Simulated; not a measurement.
# Charge state 0 of V_C in SiC (F-43m)

One charge state (0) of a vacancy in SiC (F-43m), run in a cell of 54 host atoms with 1 C taken out.

Program: an electronic-structure code. Level of theory: plane-wave PAW DFT, r2SCAN; relaxation and single points of a defect supercell. Results are calculated unless marked as measured.

## Step 1: The structure

The cell holds 53 atoms: 27 Si and 26 C. Its edges and angles: a = 9.242 Å, b = 9.242 Å, c = 9.242 Å, α = 60.0°, β = 60.0°, γ = 60.0°. It derives from SiC (space group F-43m). Nearest the centre at fractional (0.417, 0.417, 0.417): Si28 at 1.89 Å, Si32 at 1.89 Å, Si44 at 1.89 Å, Si27 at 1.89 Å, C45 at 3.08 Å, C33 at 3.08 Å, C43 at 3.08 Å, C16 at 3.08 Å.

Known beforehand: the electronic dielectric constant, 7.06, and the static one, 10.43, computed on the host (DFPT, PBEsol, on the r2SCAN cell), and a cell off the functional's own equilibrium shifts the ionic part.

The cell's shortest repeat is 9.2 Å.

The run is spin-polarised, with the moment locked to 2 μB.

## Step 2: Relaxation, r2SCAN

Random displacements of about 0.05 Å break the site symmetry at the start, so that the relaxation can reach a distorted minimum if there is one. Forces are taken on a 2×2×2 shifted mesh. The moment is locked at 2 μB to get this spin state; other moments, where tried, are runs of their own.

Contents of q0_M2.relax/input.yaml:

```yaml
crystal:
  lattice:
    - [0.0, 6.53488873, 6.53488873]
    - [6.53488873, 0.0, 6.53488873]
    - [6.53488873, 6.53488873, 0.0]
  atoms:
    - { symbol: Si, position: [0.0, 0.0, 0.0] }
    - { symbol: C, position: [0.08333333, 0.08333333, 0.08333333] }
    - { symbol: Si, position: [0.0, 0.0, 0.33333333] }
    - { symbol: C, position: [0.08333333, 0.08333333, 0.41666667] }
    - { symbol: Si, position: [0.0, 0.0, 0.66666667] }
    - { symbol: C, position: [0.08333333, 0.08333333, 0.75] }
    - { symbol: Si, position: [0.0, 0.33333333, 0.0] }
    - { symbol: C, position: [0.08333333, 0.41666667, 0.08333333] }
    - { symbol: Si, position: [0.0, 0.33333333, 0.33333333] }
    - { symbol: C, position: [0.08333333, 0.41666667, 0.41666667] }
    - { symbol: Si, position: [0.0, 0.33333333, 0.66666667] }
    - { symbol: C, position: [0.08333333, 0.41666667, 0.75] }
    - { symbol: Si, position: [0.0, 0.66666667, 0.0] }
    - { symbol: C, position: [0.08333333, 0.75, 0.08333333] }
    - { symbol: Si, position: [0.0, 0.66666667, 0.33333333] }
    - { symbol: C, position: [0.08333333, 0.75, 0.41666667] }
    - { symbol: Si, position: [0.0, 0.66666667, 0.66666667] }
    - { symbol: C, position: [0.08333333, 0.75, 0.75] }
    - { symbol: Si, position: [0.33333333, 0.0, 0.0] }
    - { symbol: C, position: [0.41666667, 0.08333333, 0.08333333] }
    - { symbol: Si, position: [0.33333333, 0.0, 0.33333333] }
    - { symbol: C, position: [0.41666667, 0.08333333, 0.41666667] }
    - { symbol: Si, position: [0.33333333, 0.0, 0.66666667] }
    - { symbol: C, position: [0.41666667, 0.08333333, 0.75] }
    - { symbol: Si, position: [0.33333333, 0.33333333, 0.0] }
    - { symbol: C, position: [0.41666667, 0.41666667, 0.08333333] }
    - { symbol: Si, position: [0.33333333, 0.33333333, 0.33333333] }
    - { symbol: Si, position: [0.33333333, 0.33333333, 0.66666667] }
    - { symbol: C, position: [0.41666667, 0.41666667, 0.75] }
    - { symbol: Si, position: [0.33333333, 0.66666667, 0.0] }
    - { symbol: C, position: [0.41666667, 0.75, 0.08333333] }
    - { symbol: Si, position: [0.33333333, 0.66666667, 0.33333333] }
    - { symbol: C, position: [0.41666667, 0.75, 0.41666667] }
    - { symbol: Si, position: [0.33333333, 0.66666667, 0.66666667] }
    - { symbol: C, position: [0.41666667, 0.75, 0.75] }
    - { symbol: Si, position: [0.66666667, 0.0, 0.0] }
    - { symbol: C, position: [0.75, 0.08333333, 0.08333333] }
    - { symbol: Si, position: [0.66666667, 0.0, 0.33333333] }
    - { symbol: C, position: [0.75, 0.08333333, 0.41666667] }
    - { symbol: Si, position: [0.66666667, 0.0, 0.66666667] }
    - { symbol: C, position: [0.75, 0.08333333, 0.75] }
    - { symbol: Si, position: [0.66666667, 0.33333333, 0.0] }
    - { symbol: C, position: [0.75, 0.41666667, 0.08333333] }
    - { symbol: Si, position: [0.66666667, 0.33333333, 0.33333333] }
    - { symbol: C, position: [0.75, 0.41666667, 0.41666667] }
    - { symbol: Si, position: [0.66666667, 0.33333333, 0.66666667] }
    - { symbol: C, position: [0.75, 0.41666667, 0.75] }
    - { symbol: Si, position: [0.66666667, 0.66666667, 0.0] }
    - { symbol: C, position: [0.75, 0.75, 0.08333333] }
    - { symbol: Si, position: [0.66666667, 0.66666667, 0.33333333] }
    - { symbol: C, position: [0.75, 0.75, 0.41666667] }
    - { symbol: Si, position: [0.66666667, 0.66666667, 0.66666667] }
    - { symbol: C, position: [0.75, 0.75, 0.75] }
  host:
    repeats: [3, 3, 3]
    atoms:
      - { symbol: Si, position: [0.0, 0.0, 0.0] }
      - { symbol: C, position: [0.25, 0.25, 0.25] }
basis:
  ecutwfc: 500
  xc_grid: 2
hamiltonian:
  xc: r2scan
  pseudopotentials: { kind: paw, paw: { folder: soft_1 } }
kpoints:
  mp_grid: { grid: [2, 2, 2], shift: [0.5, 0.5, 0.5] }
magnetization:
  spin_polarized: true
  initial_magnetization: 2
  spin_locking: { lock_magnetization: hard }
scf:
  occupations: { method: fixed }
  max_iter: 100
output:
  forces: true
  charged_corrections:
    epsilon: 7.06
    static_epsilon: 10.43
    defect_position: [0.416667, 0.416667, 0.416667]
relax:
  f_tol: 0.02
  max_steps: 80
  random_displacement: { amplitude: 0.05, seed: 214 }
checkpoint:
  write: "../q0_M2.relax.run"
  compress: false
  write_wavefunctions: true
  write_every: 100000
```

On the command line:

```bash
$ dft run input.yaml --threads 4 --pin off --max-ram 7536MiB --backend cpu --events-out ev --progress --plain --runs-dir out
```

Numbers of over 12 decimals in the logs are rounded to 6 here.

Output:

```text
[... repeated set-up lines and file paths are left out, and long positions are rounded to six places ...]
Warning: This run holds its total moment fixed (magnetization.spin_locking.lock_magnetization: hard) and mixes its density by anderson or broyden (scf.mixing.algorithm, typed or taken by auto). [...]
Engine: dft, x86_64-unknown-linux-gnu
Pseudopotentials: kind: paw
Pseudopotential: Si, paw, valence charge 4, recommended cutoff 500 eV (meta_gga), soft_1/Si.paw
Pseudopotential: C, paw, valence charge 4, recommended cutoff 500 eV (meta_gga), soft_1/C.paw
Functional definition: r2SCAN
  parameter k0 = 0.174
  parameter k1 = 0.065
  parameter a1 = 4.9479
  exchange = r2scan_x(k0 = k0, k1 = k1, a1 = a1)
  correlation = r2scan_c
Crystal: 53 atoms, lattice volume = 558.142 Å³
Basis set: ecut = 500 eV, 14163 PW (Γ), exchange–correlation on 144×144×144 points (8 copies of the dense FFT grid, shifted against one another)
Bands: 160, of which v1, the nominal top of the filled ones, is band 106 counted from 1 (105 counted from 0)
Symmetry: 1 space group operations
k-points: 4 of 8 (time reversal used)
Non-local potential: Si, projectors of the file, l = 0: 2, l = 1: 2, l = 2: 1
Non-local potential: C, projectors of the file, l = 0: 2, l = 1: 2, l = 2: 1
PAW form: soft (Blöchl's): semilocal exchange-correlation on the pseudo side does not see the compensation charge
PAW frozen core: Si, regenerated for the run's functional (the file was generated under x = pbe(κ = 0.804, μ = 0.219515), c = pbe(β = 0.066725))
PAW frozen core: C, regenerated for the run's functional (the file was generated under x = pbe(κ = 0.804, μ = 0.219515), c = pbe(β = 0.066725))
PAW one-centre angular grid: Si, 302 points (default); XC on 160 Gauss nodes
PAW one-centre angular grid: C, 302 points (default); XC on 219 of its mesh's 2255 points in the sphere
Initial density: superposition of atomic densities (chi_scale 0.1, normalization cell)
Starting moments: Σ|m| = 2 μB on 53 of 53 sites
Initial wavefunctions: pseudopotential atomic-orbital guess
Functional: x = r2scan, c = r2scan; τ floored in thin density (d = 2e-4 eV/Å³)
SCF iter   1: F=—  HF=-23843.797036 eV  |F-HF|=—  |Δ(HF+E_count)|=         —  Δρ=7.24e-2 (↑7.00e-2 ↓7.24e-2)  dr2=1.45e2  dr2_τ=3.67e0  dr2_m=3.64e-2  M=2.000 μB ∫|m|=2.000 μB  β_m=1.20  ethr=3.10e-3  ⟨swp⟩=5.0  Hψ=4480  notcnv=0  defer=404
preconditioner: auto → Resta (q_TF=auto, 2.322 Å⁻¹)  ε∞=3.9  [insulator: Δε(μ)=0.021 eV  Ē_g=13.517 eV  n_scr=112 (ndim 8)  ℏωp=22.9 eV  f_vac=0.000  ε∞_Penn≈3.9]
spin=Collinear: Resta preconditioning applied to the charge; magnetization (m = ρ↑ − ρ↓) channel mixes plain (no charge-response kernel on spin).
SCF iter   2: F=—  HF=-23815.574395 eV  |F-HF|=—  |Δ(HF+E_count)|=    2.82e1  Δρ=4.12e-2 (↑4.12e-2 ↓4.11e-2)  dr2=4.62e1  dr2_τ=1.90e-1  dr2_m=6.93e-3  M=2.000 μB ∫|m|=2.038 μB  β_m=1.20  ethr=3.10e-3  ⟨swp⟩=3.0  Hψ=2249  notcnv=0  defer=411  κ⁻¹=1.0e0(r=1)
SCF iter   3: F=—  HF=-23806.827073 eV  |F-HF|=—  |Δ(HF+E_count)|=    8.75e0  Δρ=1.58e-2 (↑1.58e-2 ↓1.57e-2)  dr2=4.03e0  dr2_τ=1.69e-2  dr2_m=1.80e-3  M=2.000 μB ∫|m|=2.120 μB  β_m=1.20  ethr=3.10e-3  ⟨swp⟩=3.0  Hψ=2186  notcnv=0  defer=409  κ⁻¹=5.8e-2(r=2)
SCF iter   4: F=—  HF=-23807.171089 eV  |F-HF|=—  |Δ(HF+E_count)|=   3.44e-1  Δρ=1.05e-2 (↑1.05e-2 ↓1.05e-2)  dr2=1.52e0  dr2_τ=7.31e-3  dr2_m=1.71e-4  M=2.000 μB ∫|m|=2.120 μB  β_m=1.20  ethr=1.90e-3  ⟨swp⟩=3.0  Hψ=1819  notcnv=0  defer=414  κ⁻¹=4.3e-3(r=3)
SCF iter   5: F=—  HF=-23807.418874 eV  |F-HF|=—  |Δ(HF+E_count)|=   2.48e-1  Δρ=1.60e-3 (↑1.60e-3 ↓1.47e-3)  dr2=6.03e-2  dr2_τ=3.88e-4  dr2_m=1.07e-3  M=2.000 μB ∫|m|=2.090 μB  β_m=1.20  ethr=7.18e-4  ⟨swp⟩=3.6  Hψ=1628  notcnv=0  defer=415  κ⁻¹=9.4e-5(r=4)
SCF iter   6: F=—  HF=-23807.423517 eV  |F-HF|=—  |Δ(HF+E_count)|=   4.64e-3  Δρ=7.69e-4 (↑7.36e-4 ↓7.69e-4)  dr2=1.25e-2  dr2_τ=1.22e-4  dr2_m=2.43e-4  M=2.000 μB ∫|m|=2.088 μB  β_m=1.20  ethr=2.85e-5  ⟨swp⟩=3.1  Hψ=1897  notcnv=0  defer=416  κ⁻¹=4.8e-5(r=5)
SCF iter   7: F=—  HF=-23807.427390 eV  |F-HF|=—  |Δ(HF+E_count)|=   3.87e-3  Δρ=3.94e-4 (↑3.94e-4 ↓3.78e-4)  dr2=2.24e-3  dr2_τ=1.42e-5  dr2_m=9.41e-5  M=2.000 μB ∫|m|=2.090 μB  β_m=1.20  ethr=5.88e-6  ⟨swp⟩=3.0  Hψ=1559  notcnv=0  defer=416  κ⁻¹=1.8e-5(r=6)
SCF iter   8: F=—  HF=-23807.428178 eV  |F-HF|=—  |Δ(HF+E_count)|=   7.88e-4  Δρ=2.53e-4 (↑2.53e-4 ↓2.48e-4)  dr2=9.24e-4  dr2_τ=4.34e-6  dr2_m=5.23e-6  M=2.000 μB ∫|m|=2.091 μB  β_m=1.20  ethr=1.05e-6  ⟨swp⟩=3.0  Hψ=1889  notcnv=0  defer=416  κ⁻¹=3.7e-6(r=7)
SCF iter   9: F=—  HF=-23807.428477 eV  |F-HF|=—  |Δ(HF+E_count)|=   3.00e-4  Δρ=9.68e-5 (↑9.17e-5 ↓9.68e-5)  dr2=1.28e-4  dr2_τ=8.06e-7  dr2_m=2.65e-6  M=2.000 μB ∫|m|=2.091 μB  β_m=1.20  ethr=4.36e-7  ⟨swp⟩=2.0  Hψ=1556  notcnv=0  defer=416  κ⁻¹=9.2e-7(r=8)
SCF iter  10: F=—  HF=-23807.428536 eV  |F-HF|=—  |Δ(HF+E_count)|=   5.85e-5  Δρ=4.22e-5 (↑4.22e-5 ↓3.84e-5)  dr2=3.56e-5  dr2_τ=1.11e-7  dr2_m=1.24e-6  M=2.000 μB ∫|m|=2.090 μB  β_m=1.20  ethr=6.05e-8  ⟨swp⟩=2.0  Hψ=1691  notcnv=0  defer=416  κ⁻¹=4.6e-7(r=8)
SCF iter  11: F=—  HF=-23807.428550 eV  |F-HF|=—  |Δ(HF+E_count)|=   1.42e-5  Δρ=2.46e-5 (↑2.46e-5 ↓2.00e-5)  dr2=1.20e-5  dr2_τ=3.03e-8  dr2_m=3.68e-7  M=2.000 μB ∫|m|=2.090 μB  β_m=1.20  ethr=4.72e-9  ⟨swp⟩=5.0  Hψ=3966  notcnv=0  κ⁻¹=1.7e-6(r=8)
SCF iter  12: F=—  HF=-23807.428554 eV  |F-HF|=—  |Δ(HF+E_count)|=   3.59e-6  Δρ=1.41e-5 (↑1.41e-5 ↓1.27e-5)  dr2=4.46e-6  dr2_τ=9.58e-9  dr2_m=4.33e-8  M=2.000 μB ∫|m|=2.090 μB  β_m=1.20  ethr=4.72e-9  ⟨swp⟩=4.1  Hψ=3647  notcnv=0  κ⁻¹=1.1e-6(r=8)
SCF iter  13: F=-23807.428554 eV  HF=-23807.428554 eV  |F-HF|=1.36e-7  |Δ(HF+E_count)|=   3.77e-7  Δρ=5.17e-6 (↑4.54e-6 ↓5.17e-6)  dr2=3.82e-7  dr2_τ=1.95e-9  dr2_m=3.01e-8  M=2.000 μB ∫|m|=2.090 μB  ethr=2.10e-9  ⟨swp⟩=4.0  Hψ=3382  notcnv=0
SCF 1 converged in 13 iterations: F = -23807.428554 eV  dr2 = 3.82e-7
  greatest PAW one-centre occupation: 0.669 electrons in one spin orbital (limit 2), on the C atom at site 44 (counted from 0), in its partial waves of l = 0
relax step   1: F+E_penalty+E_count = -23807.42855422 eV  Δ(F+E_penalty+E_count) = +0.000e0 eV  max|allowed force component| = 1.825e0 eV/Å  Δτ_max = 0.0000 Å  (13 SCF iters, dr2 threshold 1.00e-5 eV, accepted)
[... the SCF cycles and remarks between the steps are left out from here to the last step ...]
relax step   2: F+E_penalty+E_count = -23808.65382425 eV  Δ(F+E_penalty+E_count) = -1.225e0 eV  max|allowed force component| = 1.002e0 eV/Å  Δτ_max = 0.0500 Å  (8 SCF iters, dr2 threshold 1.00e-4 eV, accepted)
relax step   3: F+E_penalty+E_count = -23809.10410217 eV  Δ(F+E_penalty+E_count) = -4.503e-1 eV  max|allowed force component| = 1.527e-1 eV/Å  Δτ_max = 0.0399 Å  (7 SCF iters, dr2 threshold 6.27e-5 eV, accepted)
relax step   4: F+E_penalty+E_count = -23809.10958906 eV  Δ(F+E_penalty+E_count) = -5.487e-3 eV  max|allowed force component| = 6.673e-2 eV/Å  Δτ_max = 0.0145 Å  (9 SCF iters, dr2 threshold 1.46e-6 eV, accepted)
relax step   5: F+E_penalty+E_count = -23809.11154385 eV  Δ(F+E_penalty+E_count) = -1.955e-3 eV  max|allowed force component| = 4.189e-2 eV/Å  Δτ_max = 0.0121 Å  (10 SCF iters, accepted)
relax step   6: F+E_penalty+E_count = -23809.11229633 eV  Δ(F+E_penalty+E_count) = -7.525e-4 eV  max|allowed force component| = 2.794e-2 eV/Å  Δτ_max = 0.0103 Å  (10 SCF iters, accepted)
SCF iter   1: F=—  HF=-23809.112655 eV  |F-HF|=—  |Δ(HF+E_count)|=         —  Δρ=1.29e-4 (↑1.29e-4 ↓1.02e-4)  dr2=2.60e-4  dr2_τ=4.18e-5  dr2_m=1.17e-5  M=2.000 μB ∫|m|=2.100 μB  β_m=1.20  ethr=1.31e-6  ⟨swp⟩=5.0  Hψ=2568  notcnv=0  defer=416
SCF iter   2: F=—  HF=-23809.112736 eV  |F-HF|=—  |Δ(HF+E_count)|=   8.11e-5  Δρ=9.36e-5 (↑9.36e-5 ↓7.61e-5)  dr2=1.52e-4  dr2_τ=1.89e-7  dr2_m=2.12e-6  M=2.000 μB ∫|m|=2.100 μB  β_m=1.20  ethr=1.22e-7  ⟨swp⟩=2.0  Hψ=1977  notcnv=0  defer=416  κ⁻¹=1.0e0(r=1)
SCF iter   3: F=—  HF=-23809.112731 eV  |F-HF|=—  |Δ(HF+E_count)|=   5.17e-6  Δρ=4.92e-5 (↑4.92e-5 ↓4.79e-5)  dr2=4.92e-5  dr2_τ=7.38e-8  dr2_m=8.63e-8  M=2.000 μB ∫|m|=2.100 μB  β_m=1.20  ethr=7.17e-8  ⟨swp⟩=2.2  Hψ=1630  notcnv=0  defer=381  κ⁻¹=2.5e-1(r=2)
SCF iter   4: F=—  HF=-23809.112503 eV  |F-HF|=—  |Δ(HF+E_count)|=   2.27e-4  Δρ=2.62e-5 (↑1.59e-5 ↓2.62e-5)  dr2=8.96e-6  dr2_τ=1.54e-8  dr2_m=3.13e-7  M=2.000 μB ∫|m|=2.100 μB  β_m=1.20  ethr=2.32e-8  ⟨swp⟩=2.0  Hψ=1546  notcnv=0  defer=374  κ⁻¹=2.7e-2(r=3)
SCF iter   5: F=—  HF=-23809.112511 eV  |F-HF|=—  |Δ(HF+E_count)|=   7.76e-6  Δρ=6.85e-6 (↑6.14e-6 ↓6.85e-6)  dr2=9.71e-7  dr2_τ=3.17e-9  dr2_m=3.15e-8  M=2.000 μB ∫|m|=2.100 μB  β_m=1.20  ethr=4.23e-9  ⟨swp⟩=3.0  Hψ=1861  notcnv=0  defer=374  κ⁻¹=2.6e-3(r=4)
SCF iter   6: F=—  HF=-23809.112512 eV  |F-HF|=—  |Δ(HF+E_count)|=   4.70e-7  Δρ=3.57e-6 (↑3.57e-6 ↓3.43e-6)  dr2=2.74e-7  dr2_τ=6.14e-10  dr2_m=7.23e-9  M=2.000 μB ∫|m|=2.100 μB  β_m=1.20  ethr=4.58e-10  ⟨swp⟩=2.6  Hψ=1659  notcnv=0  defer=374  κ⁻¹=1.3e-3(r=5)
SCF iter   7: F=—  HF=-23809.112512 eV  |F-HF|=—  |Δ(HF+E_count)|=   8.01e-8  Δρ=1.89e-6 (↑1.89e-6 ↓1.82e-6)  dr2=6.20e-8  dr2_τ=1.86e-10  dr2_m=2.07e-9  M=2.000 μB ∫|m|=2.100 μB  β_m=1.20  ethr=4.72e-11  ⟨swp⟩=5.0  Hψ=3668  notcnv=0  κ⁻¹=2.2e-4(r=6)
SCF iter   8: F=-23809.112512 eV  HF=-23809.112512 eV  |F-HF|=3.92e-9  |Δ(HF+E_count)|=   3.61e-8  Δρ=9.32e-7 (↑8.11e-7 ↓9.32e-7)  dr2=1.49e-8  dr2_τ=4.74e-11  dr2_m=2.63e-10  M=2.000 μB ∫|m|=2.100 μB  ethr=2.92e-11  ⟨swp⟩=4.1  Hψ=3632  notcnv=0
SCF 7 converged in 8 iterations: F = -23809.112512 eV  dr2 = 1.49e-8
relax step   7: F+E_penalty+E_count = -23809.11251165 eV  Δ(F+E_penalty+E_count) = -2.153e-4 eV  max|allowed force component| = 1.292e-2 eV/Å  Δτ_max = 0.0050 Å  (8 SCF iters, accepted)
NSCF: frozen V_eff on 4 k-points
the band table was solved once a step of the walk had ended and its energy, with any forces and stress, was formed, with the checks that follow a solve (7668 applications of the Hamiltonian). They found nothing against the state; [...]
iter 1 solved again at ethr=7.03e-12 eV; its pass at ethr=3.10e-3 eV (dr2=1.49e-8 eV) is discarded
SCF iter   1: F=—  HF=-23809.112512 eV  |F-HF|=—  |Δ(HF+E_count)|=         —  Δρ=9.31e-7 (↑8.11e-7 ↓9.31e-7)  dr2=1.49e-8  dr2_τ=4.74e-11  dr2_m=2.63e-10  M=2.000 μB ∫|m|=2.100 μB  β_m=1.20  ethr=7.03e-12  ⟨swp⟩=1.0  Hψ=3552  notcnv=0
SCF iter   2: F=-23809.112512 eV  HF=-23809.112512 eV  |F-HF|=3.16e-9  |Δ(HF+E_count)|=   4.74e-9  Δρ=6.58e-7 (↑5.94e-7 ↓6.58e-7)  dr2=7.10e-9  dr2_τ=2.10e-11  dr2_m=6.04e-11  M=2.000 μB ∫|m|=2.100 μB  ethr=7.02e-12  ⟨swp⟩=3.0  Hψ=2615  notcnv=0
SCF 8 converged in 2 iterations: F = -23809.112512 eV  dr2 = 7.10e-9
NSCF: frozen V_eff on 4 k-points
the band table was solved once a step of the walk had ended and its energy, with any forces and stress, was formed, with the checks that follow a solve (4801 applications of the Hamiltonian). They found nothing against the state; [...]
SCF converged after 2 iterations
Stability not checked: this state was not tested for a lower state beside it, because the mixer in use, unlike msr1, does not test its closes by its own steps (another_mixer; see scf.mixing.algorithm and scf.lower_state_search)
Magnetization: 2.0000 μB (107.0000 up, 105.0000 down)
Absolute magnetization: 2.1034 μB (∫|ρ↑−ρ↓|, with the PAW one-centre terms)
Spin contamination: 0.0157 ħ² per cell (⟨S²⟩ above its minimum at these occupations)
Per-site moments (μB) at R_I (Å): [(0.000673408, 0.778265), (0.000894905, 0.776161), (0.00864567, 0.776094), [... 50 left out ...]
Free energy (F): -23809.112512 eV
Harris-Foulkes:  -23809.112512 eV  (|F-HF|=3.16e-9)
Internal energy: -23809.112512 eV  (E = F + TS)
E sigma→0 (E₀):  -23809.112512 eV
Fermi energy:    11.354907 (↑ 11.411172, ↓ 8.999001) eV
--- Per-component energies (eV) ---
  E_band       = 653.987846
  E_kinetic    = 3512.585711
  E_local      = -2610.982076  (includes V_loc(G=0)·N_el)
  E_nonlocal   = 1165.125380
  E_hartree    = 898.802577
  E_xc         = -2687.189204
  E_vxc        = -3110.297092  (∫ρ·V_xc dr)
  E_paw        = -16635.530094  (= ΣΔE_a)
  E_vpaw       = -244.610592  (= ΣTr[D̂ρ^β])
  E_aug_tail   = 0.000393  (compensation charges beyond the density's cutoff)
  E_vtau       = 144.561104  (kinetic-family band-sum trace: ∫τ·v_τ [+ j·A + Jᵃ·Aᵃ] dr)
  E_ewald      = -7449.217383
  E_core_change = -2.707815  (= ΣΔE_core)
  E_smearing   = -0.000000  (= −TS)
  E_closure    = -0.000000  (closes the sum)
  Σ components = -23809.112512   (vs F -23809.112512, Δ=0.00e0)
--- Forces (eV/Å), atoms counted from 1 ---
  atom   1  Si     0.00005915    -0.00078309    -0.00175077
  atom   2  C     -0.00180036     0.00135127    -0.00074632
  [... 9 atoms left out ...]
  atom  12  C      0.00253642    -0.00412798    -0.00351376
  [... 3 atoms left out ...]
  atom  16  C     -0.00186314     0.00495541     0.00117923
  [... 10 atoms left out ...]
  atom  27  Si     0.00487348    -0.01082263     0.00312698
  atom  28  Si    -0.00206137     0.00677844     0.00982165
  atom  29  C      0.00551158     0.00328497    -0.00156291
  [... 2 atoms left out ...]
  atom  32  Si     0.00042041    -0.01285016    -0.00104346
  atom  33  C     -0.00388106     0.00500158    -0.00248650
  [... 5 atoms left out ...]
  atom  39  C     -0.00317682    -0.00092867     0.00204164
  [... 4 atoms left out ...]
  atom  44  Si     0.00514927     0.01290267    -0.00174416
  atom  45  C     -0.00425168    -0.00304644     0.00216676
  [... 8 atoms left out ...]
  max |Σ_I F_I| component: 2.07e-3 eV/Å
--- Band table (eV; the first three rows and the last of 8) ---
  k-point 0 ↑: bands = ["-6.7935", "-5.7098", "-5.0566", "-5.0553", [... 152 left out ...] "17.6826", "17.7566", "17.7845", "18.1904"]
  k-point 1 ↑: bands = ["-6.4294", "-6.0654", "-5.6953", "-5.3902", [... 152 left out ...] "17.7265", "17.7800", "17.8457", "17.9038"]
  [... further k-points left out ...]
--- Relaxed structure (7 steps of the walk, 7 accepted, 0 SCFs on fresh bases) ---
  F+E_penalty+E_count = -23809.11251165 eV   max|allowed force component| = 1.292e-2 eV/Å
  atoms:
    - { symbol: Si, position: [0.000151, -0.000423, -7.833809708158326e-5] }
    - { symbol: C, position: [0.083944, 0.082767, 0.083044] }
    [... 9 atoms left out ...]
    - { symbol: C, position: [0.081999, 0.418418, 0.748882] }
    [... 3 atoms left out ...]
    - { symbol: C, position: [0.082394, 0.748478, 0.418617] }
    [... 10 atoms left out ...]
    - { symbol: Si, position: [0.333263, 0.331501, 0.332847] }
    - { symbol: Si, position: [0.331865, 0.341644, 0.661631] }
    - { symbol: C, position: [0.417316, 0.417952, 0.749566] }
    [... 2 atoms left out ...]
    - { symbol: Si, position: [0.332727, 0.661302, 0.342080] }
    - { symbol: C, position: [0.417457, 0.749601, 0.418359] }
    [... 5 atoms left out ...]
    - { symbol: C, position: [0.750559, 0.081988, 0.417052] }
    [... 4 atoms left out ...]
    - { symbol: Si, position: [0.669057, 0.332594, 0.332056] }
    - { symbol: C, position: [0.750678, 0.416589, 0.416854] }
    [... 8 atoms left out ...]
```

Run time: 9 min. Hardware: 4 threads of Intel Xeon Platinum 8175M at 2.50GHz (Skylake/Cascade Lake), shared host; peak memory 3.2 GiB.

(Part 1 of 2 ends here.)

[Logs are printed without paths, hosts, clocks, repeated set-up lines and the standing remarks that a program may print on its own settings, such as how far it seeks lower states.]

[Hosts, paths, dates, database ids (printed as entryN), source tags and the programs' standing remarks are cut or masked in the printed files.]

[A defect's name tells the site on which it was built; relaxed atoms can leave that site.]

[For some hosts the program warned that the k-mesh of the response run may be too coarse for force constants and the static dielectric constant; such warnings are not shown here.]
